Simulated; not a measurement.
## What other settings do to the phonons of TaC (Fm-3m)

Wanted: the effect of changed and faulty phonon settings on TaC (Fm-3m).

Program: an electronic-structure code. Level of theory: DFT PBEsol, scalar-relativistic, plane waves, norm-conserving pseudopotentials. Results are calculated unless marked as measured.

The database entry behind the starting cell differs from later determinations by our own check (0.1 to 0.3 % short, probably kX units), so it need not match the best structure at ambient conditions.

## (1) The structure

The structure is cubic, space group Fm-3m (No. 225). Conventional cell: a = 4.439 Å, b = 4.439 Å, c = 4.439 Å, α = 90.00°, β = 90.00°, γ = 90.00°. Ta has 6 C at 2.22 Å nearest. Nearest to C lie 6 Ta at 2.22 Å. Farther neighbours are not listed.

## (2) Zone-centre response

The cell comes from relaxations at this level that are not shown. The zone centre is the only wavevector solved here; it holds the modes that light can see, as far as symmetry allows. No field response is asked, since the mesh shows no gap.

input.yaml reads:

```yaml
crystal:
  lattice:
    - [0.0, 2.219703768, 2.219703768]
    - [2.219703768, 0.0, 2.219703768]
    - [2.219703768, 2.219703768, 0.0]
  atoms:
    - { symbol: Ta, position: [0.0, 0.0, 0.0] }
    - { symbol: C, position: [0.5, 0.5, 0.5] }
kpoints:
  mp_grid: { grid: [16, 16, 16] }
hamiltonian:
  xc: pbesol
  pseudopotentials: { kind: nc }
scf:
  occupations: { method: methfessel_paxton, width: 0.15 }
output:
  eigenvalues: true
phonons:
  method: dfpt
```

Run with:

```sh
> dft run input.yaml --threads 4 --pin off --max-ram 7168MiB --backend cpu --events-out ev --progress --plain --runs-dir out
```

Numbers of over 12 decimals in the logs are rounded to 6 here.

What it wrote:

```text
Engine: dft, aarch64-unknown-linux-gnu
Pseudopotentials: kind: nc
Pseudopotential: Ta, nc, valence charge 13, recommended cutoff 789.130201 eV (normal), Ta.nc.paw (PseudoDojo's, or run here from an input of PseudoDojo's: the run reads no file of this project's for it)
Pseudopotential: C, nc, valence charge 4, recommended cutoff 1115.666836 eV (normal), C.nc.paw (PseudoDojo's, or run here from an input of PseudoDojo's: the run reads no file of this project's for it)
Functional definition: PBEsol
  exchange = pbesol_x
  correlation = pbesol_c
Crystal: 2 atoms, lattice volume = 21.873 Å³
Basis set: ecut = 1115.666836 eV, 1837 PW (Γ), exchange–correlation on 72×72×72 points (8 copies of the dense FFT grid, shifted against one another)
Bands: 13, of which v1, the nominal top of the filled ones, is band 9 counted from 1 (8 counted from 0)
Symmetry: 48 space group operations
k-points: 349 of 4096 (irreducible under 8 space group operations, time reversal used)
Non-local potential: Ta, projectors of the file, l = 0: 2, l = 1: 2, l = 2: 2, l = 3: 2
Non-local potential: C, projectors of the file, l = 0: 2, l = 1: 2
Initial density: superposition of atomic densities (chi_scale 0.1, normalization cell, long waves kept (reshape's long-wave potential 0.00 eV rms))
Initial wavefunctions: pseudopotential atomic-orbital guess
Functional: x = pbesol(κ = 0.804, μ = 0.123457), c = pbesol(β = 0.046)
SCF iter   1: F=—  HF=-1936.682786 eV  |F-HF|=—  |Δ(HF+E_count)|=         —  Δρ=1.09e-1  dr2=3.62e0  ethr=3.10e-3  ⟨swp⟩=5.8  Hψ=28450  notcnv=0
preconditioner: auto → none  [metal: Δε(μ)=0.015 eV  Ē_g=11.142 eV  σ=0.150 eV  W_gap=0.08  n_scr=8 (ndim 8)  ℏωp=23.8 eV  f_vac=0.000  D(μ)=0.81/eV (n_scr^D=8)  sad-step TF]
SCF iter   2: F=—  HF=-1935.802962 eV  |F-HF|=—  |Δ(HF+E_count)|=   8.80e-1  S|Δr|=    0.00e0  Δρ=3.27e-2  dr2=2.61e-1  ethr=3.10e-3  ⟨swp⟩=6.0  Hψ=47593  notcnv=0  defer=102
automatic band count: the SCF goes on with 17 bands, as 13 were too few: they end inside the smearing window of the response
SCF iter   3: F=—  HF=-1935.743796 eV  |F-HF|=—  |Δ(HF+E_count)|=   5.92e-2  S|Δr|=    0.00e0  Δρ=9.82e-3  dr2=8.32e-3  ethr=1.54e-3  ⟨swp⟩=2.0  Hψ=10361  notcnv=0  defer=872
SCF iter   4: F=—  HF=-1935.743003 eV  |F-HF|=—  |Δ(HF+E_count)|=   7.93e-4  S|Δr|=    0.00e0  Δρ=1.45e-3  dr2=4.25e-4  ethr=4.90e-5  ⟨swp⟩=2.3  Hψ=6862  notcnv=0  defer=872
SCF iter   5: F=—  HF=-1935.742836 eV  |F-HF|=—  |Δ(HF+E_count)|=   1.67e-4  S|Δr|=    0.00e0  Δρ=2.84e-4  dr2=5.14e-6  ethr=2.50e-6  ⟨swp⟩=2.1  Hψ=7757  notcnv=0  defer=872
SCF iter   6: F=—  HF=-1935.742831 eV  |F-HF|=—  |Δ(HF+E_count)|=   5.39e-6  S|Δr|=    0.00e0  Δρ=3.45e-5  dr2=1.32e-7  ethr=3.03e-8  ⟨swp⟩=2.1  Hψ=7971  notcnv=0  defer=872
SCF iter   7: F=—  HF=-1935.742832 eV  |F-HF|=—  |Δ(HF+E_count)|=   1.08e-6  S|Δr|=    0.00e0  Δρ=6.70e-6  dr2=3.81e-9  ethr=7.74e-10  ⟨swp⟩=2.7  Hψ=7843  notcnv=0  defer=872
SCF iter   8: F=—  HF=-1935.742832 eV  |F-HF|=—  |Δ(HF+E_count)|=   1.17e-9  S|Δr|=    0.00e0  Δρ=6.07e-7  dr2=5.12e-11  ethr=2.24e-11  ⟨swp⟩=2.2  Hψ=7756  notcnv=0  defer=872
SCF iter   9: F=-1935.742832 eV  HF=-1935.742832 eV  |F-HF|=9.09e-13  |Δ(HF+E_count)|=  1.61e-11  S|Δr|=    0.00e0  Δρ=8.86e-8  dr2=1.21e-12  ethr=1.00e-12  ⟨swp⟩=11.8  Hψ=33727  notcnv=0
SCF 1 converged in 9 iterations: F = -1935.742832 eV  dr2 = 1.21e-12
DFPT response loops at Γ: preconditioner auto → Kerker (q_TF=auto, 2.616 Å⁻¹) (partly filled bands, converged f_vac=0.000); β = 1.00, the filter's whole step (`scf.mixing.beta` (0.50) is not read by the response loops under this deck's `scf.mixing.preconditioner`; to damp them name `kerker` or `kerker_dos`, under which they read `scf.mixing.beta`, and type it under 1.00, their step now; both keys bind the ground state too); Broyden in place of MSR1
SCF converged after 9 iterations
Stability not checked: this state was not tested for a lower state beside it, because cold or Methfessel-Paxton smearing, or corrected tetrahedra, fill the levels in a way that the test cannot read (fill_not_monotonic; see scf.lower_state_search)
Free energy (F): -1935.742832 eV
Harris-Foulkes:  -1935.742832 eV  (|F-HF|=9.09e-13)
Internal energy: -1935.744068 eV  (E = F + TS)
E sigma→0 (E₀):  -1935.743141 eV
Entropy (-TS):   0.001237 eV (0.618 meV/atom)
Fermi energy:    19.913241 eV
--- Per-component energies (eV) ---
  E_band       = -65.204441
  E_kinetic    = 578.346063
  E_local      = -807.778417  (includes V_loc(G=0)·N_el)
  E_nonlocal   = 117.740312
  E_hartree    = 194.659479
  E_xc         = -459.301209
  E_vxc        = -342.831335  (∫ρ·V_xc dr)
  E_ewald      = -1559.410297
  E_smearing   = 0.001237  (= −TS)
  E_closure    = -0.000000  (closes the sum)
  Σ components = -1935.742832   (vs F -1935.742832, Δ=0.00e0)
--- Band table (eV; the first three rows and the last of 349) ---
  k-point 0: bands = [... 5 lower, 18.5912, 18.5912, 18.5912, 19.4824, 19.4824, 19.4824, 20.6207, 20.6207, ... 4 higher]
  k-point 1: bands = [... 5 lower, 17.9934, 18.3428, 18.3428, 19.1027, 19.1027, 19.8440, 21.4714, 21.4714, ... 4 higher]
  k-point 2: bands = [... 5 lower, 16.9590, 17.4705, 17.4705, 19.2691, 19.2691, 20.2627, 22.8340, 22.8340, ... 4 higher]
  k-point 348: bands = [... 5 lower, 14.6159, 14.9366, 14.9366, 21.5927, 21.5927, 24.1450, 24.9961, 26.4955, ... 4 higher]
--- Phonons (Γ-DFPT): 2 representative perturbations + reference, on 349 of 4096 k-points (Σ response iterations 6) ---
  k mesh reduced under 8 symmetry operations, with k and −k counted as one. Each operation leaves every solved perturbation unchanged. A smaller set is not used because it would not reduce the number of displacements times k-points to solve
  ASR residual: 1.235e-4 → 0.000e0 eV/Å²; symmetrization residual: 8.430e-7 eV/Å²
  ASR residual per site (eV/Å²): 1.24e-4 8.16e-5
  Γ frequencies (cm⁻¹): 0.00 0.00 0.00 563.43 563.43 563.43
  non-analytic LO–TO correction: not included (Born effective charges unavailable; polar crystals: no LO–TO splitting at Γ)
```

Elapsed: 48 s, on 4 threads of Arm Neoverse N1, shared host; peak memory 1.3 GiB.

This step gave:

```
volume per atom                                         : 10.94 Å³
gap on the k-mesh                                       : 0 eV
sum-rule residual before enforcement                    : 1.24e-4 eV/Å²
point group                                             : m-3m
highest optical mode at the zone centre (no LO-TO term) : 563.4 cm⁻¹
lowest optical zone-centre mode                         : 563.4 cm⁻¹
```

Patterns of degenerate modes are one choice out of their space. The modes at Γ (shares of kinetic energy by element, %):

```csv
mode,frequency (cm⁻¹),symmetry,Ta %,C %
1,0.0,acoustic,94,6
2,0.0,acoustic,94,6
3,0.0,acoustic,94,6
4,563.4,T1u,6,94
5,563.4,T1u,6,94
6,563.4,T1u,6,94
```

Displacements in mode 5 (563.4 cm⁻¹), the largest set to 1:
```
Ta1  0.00  0.00 -0.07
C2   0.00  0.03  1.00
```

Before it was imposed, the acoustic sum rule was missed by 1.2e-4 eV/Å². Small misses are needed for a sound result but don't prove that mesh and cutoff are converged. The lowest optical mode is real, 563 cm⁻¹.

## (3) Test: Raman by displacements

The change under test: Raman by displacements. Against the base run the input also has a cap on SCF iterations.

input.yaml, as its differences from that of step 2:

```diff
@@ -15,2 +15,3 @@
   occupations: { method: methfessel_paxton, width: 0.15 }
+  max_iter: 50
 output:
@@ -18,2 +19,4 @@
 phonons:
-  method: dfpt
+  method: fd
+  supercell: [1, 1, 1]
+  raman: true
```

What it wrote:

```text
Error: invalid value for `phonons.raman`: set with method: fd — Raman tensors are formed of the response to a field inside a basis, which finite displacements do not solve; remove raman or use method: dfpt
```

Elapsed: 0.03 s, on 4 threads; peak memory 0.031 GiB.

The program refused the input before any cycle.

The program's message: “Error: invalid value for `phonons.raman`: set with method: fd — Raman tensors are formed of the response to a field inside a basis, which finite displacements do not solve; remove raman or use method: …”

The fault put into the input: Raman tensors asked of finite displacements.

## (4) Test: first element's mass doubled

The change under test: first element's mass doubled. Force constants stay, and frequencies scale with the masses. Against the base run the input also has a 2×2×2 q mesh.

input.yaml, the sections that differ from step 3:

```yaml
scf:
  occupations: { method: methfessel_paxton, width: 0.15 }
phonons:
  method: dfpt
  qmesh: [2, 2, 2]
  temperatures: { t_max: 1000, t_step: 50 }
  qpath:
    path:
      - [[0.0, 0.0, 0.0], [0.5, 0.0, 0.5], [0.625, 0.25, 0.625]]
      - [[0.375, 0.375, 0.75], [0.0, 0.0, 0.0], [0.5, 0.5, 0.5], [0.5, 0.25, 0.75], [0.5, 0.0, 0.5]]
    npoints: 10
  masses: [{ species: Ta, mass: 361.896 }]
# crystal, kpoints, hamiltonian, output: as in step 3
```

What it wrote:

```text
[...]
Crystal: 2 atoms, lattice volume = 21.873 Å³
Basis set: ecut = 1115.666836 eV, 1837 PW (Γ), exchange–correlation on 72×72×72 points (8 copies of the dense FFT grid, shifted against one another)
Bands: 13, of which v1, the nominal top of the filled ones, is band 9 counted from 1 (8 counted from 0)
Symmetry: 48 space group operations
k-points: 145 of 4096
[...]
SCF iter   1: F=—  HF=-1936.682760 eV  |F-HF|=—  |Δ(HF+E_count)|=         —  Δρ=1.09e-1  dr2=3.62e0  ethr=3.10e-3  ⟨swp⟩=5.8  Hψ=11825  notcnv=0
[...]
SCF iter   9: F=-1935.742832 eV  HF=-1935.742832 eV  |F-HF|=9.09e-13  |Δ(HF+E_count)|=  1.02e-11  S|Δr|=    0.00e0  Δρ=7.66e-8  dr2=9.29e-13  ethr=1.00e-12  ⟨swp⟩=11.7  Hψ=13998  notcnv=0
SCF 1 converged in 9 iterations: F = -1935.742832 eV  dr2 = 9.29e-13
phonons: the bands overlap, so this run is a metal and interpolates without the dipole-dipole term. If the crystal is really an insulator or semiconductor, its LO-TO splitting is missing
NSCF: frozen V_eff on 145 k-points
[...]
DFPT response loops at q = (0, 0, 0) (fractional): preconditioner auto → Kerker (q_TF=auto, 2.616 Å⁻¹) (partly filled bands, converged f_vac=0.000); β = 1.00, the filter's whole step (`scf.mixing.beta` (0.50) is not read by the response loops under this deck's `scf.mixing.preconditioner`; to damp them name `kerker` or `kerker_dos`, under which they read `scf.mixing.beta`, and type it under 1.00, their step now; both keys bind the ground state too); Broyden in place of MSR1
[...]
SCF converged after 9 iterations
[...]
Free energy (F): -1935.742832 eV
[...]
Internal energy: -1935.744068 eV  (E = F + TS)
E sigma→0 (E₀):  -1935.743141 eV
Entropy (-TS):   0.001237 eV (0.618 meV/atom)
Fermi energy:    19.913241 eV
[...]
--- Band table (eV; the first three rows and the last of 145) ---
  k-point 0: bands = [... 5 lower, 18.5912, 18.5912, 18.5912, 19.4824, 19.4824, 19.4824, 20.6207, 20.6207, ... 4 higher]
  k-point 1: bands = [... 5 lower, 17.9934, 18.3428, 18.3428, 19.1027, 19.1027, 19.8440, 21.4714, 21.4714, ... 4 higher]
  k-point 2: bands = [... 5 lower, 16.9590, 17.4705, 17.4705, 19.2691, 19.2691, 20.2627, 22.8340, 22.8340, ... 4 higher]
  k-point 144: bands = [... 5 lower, 14.6159, 14.9366, 14.9366, 21.5927, 21.5927, 24.1450, 24.9961, 26.4955, ... 4 higher]
--- Phonons (Γ-DFPT): 2 representative perturbations + reference (Σ response iterations 6) ---
  ASR residual: 1.118e-4 → 0.000e0 eV/Å²; symmetrization residual: 3.952e-7 eV/Å²
  ASR residual per site (eV/Å²): 1.12e-4 6.68e-5
  Γ frequencies (cm⁻¹): 0.00 0.00 0.00 554.60 554.60 554.60
--- Phonons (arbitrary-q DFPT): 3 irreducible q on the 2×2×2 mesh ---
  q = [0.0000, 0.0000, 0.0000] (star 1, of the zone-centre solve; hermiticity 6.01e-8, symmetrization 7.02e-15): -0.00 0.00 0.00 554.60 554.60 554.60
  q = [0.0000, 0.0000, -0.5000] (star 4, 2 solved perturbations on 1098 of 4096 k-point pairs; hermiticity 5.80e-10, symmetrization 2.63e-10, the responses' own estimated error 3.9e-5 eV/Å²): 69.51 69.51 108.10 636.06 636.06 695.56
  q = [0.0000, -0.5000, -0.5000] (star 3, 4 solved perturbations in 1940 linear systems a pass and spin channel, the states on 621 of 4096 k-point pairs; hermiticity 1.48e-7, symmetrization 3.60e-10, the responses' own estimated error 2.9e-5 eV/Å²): 109.01 109.01 125.62 596.99 596.99 634.66
  sum rule: each row above includes the acoustic sum rule's correction from the zone centre's row sums; it moved no ω² by more than (1.23 cm⁻¹)²
  mesh force constants: q→R imaginary residual 2.79e-17; ASR residual 1.118e-4 → 0.000e0 eV/Å²; symmetrization residual 1.421e-14 eV/Å²
  interpolated dispersion: 62 rows × 6 modes
  density of states and harmonic sums: on the 24×24×24 q-mesh, interpolated from the force constants of a 2×2×2 supercell (no non-analytic term)
  largest difference from the sums on the solved wave vectors: F 7.70e-2 eV, S 1.09e-4 and C_V 3.23e-5 eV/K
  zero-point energy: 0.133557 eV/cell   skipped modes (ω ≤ 0): 3   left out of the sums: 3.62e-5 of the cell's modes: C_V's classical limit lies that fraction below 3 k_B per atom; for a crystal, a wire or a layer, F and S can be off by more, and a phonons.interpolated_qmesh denser along its periods is the remedy for the sampling
```

Run time: 2.6 min. Hardware: 4 threads; peak memory 2.9 GiB.

Numbers from this step:

* sum-rule residual before enforcement: 1.12e-4 eV/Å²
* lowest frequency on the path: 0 cm⁻¹
* highest frequency on the path or at a solved wavevector: 695.6 cm⁻¹
* mean frequency: 359.1 cm⁻¹
* highest optical mode at the zone centre (no LO-TO term): 554.6 cm⁻¹
* lowest optical zone-centre mode: 554.6 cm⁻¹
* lowest mode on the q mesh (acoustic modes at Γ apart): 69.51 cm⁻¹
* edges of the widest gap between branches, on path and mesh: 125.6, 554.6 cm⁻¹

Frequencies (cm⁻¹) solved at each irreducible wavevector; negative means imaginary. Frequencies by wavevector, by row:

```csv
q in reciprocal lattice units,star,mode 1,mode 2,mode 3,mode 4,mode 5,mode 6
0 0 0,1,0,0,0,554.6,554.6,554.6
0 0 -0.5,4,69.5,69.5,108.1,636.1,636.1,695.6
0 -0.5 -0.5,3,109,109,125.6,597,597,634.7
```

With first element's mass doubled the modes at Γ move by up to 8.8 cm⁻¹.

(Part 1 of 2 ends here.)

[Logs are printed without paths, hosts, clocks, repeated set-up lines and the standing remarks that a program may print on its own settings, such as how far it seeks lower states.]

[Hosts, paths, dates, database ids (printed as entryN), source tags and the programs' standing remarks are cut or masked in the printed files.]
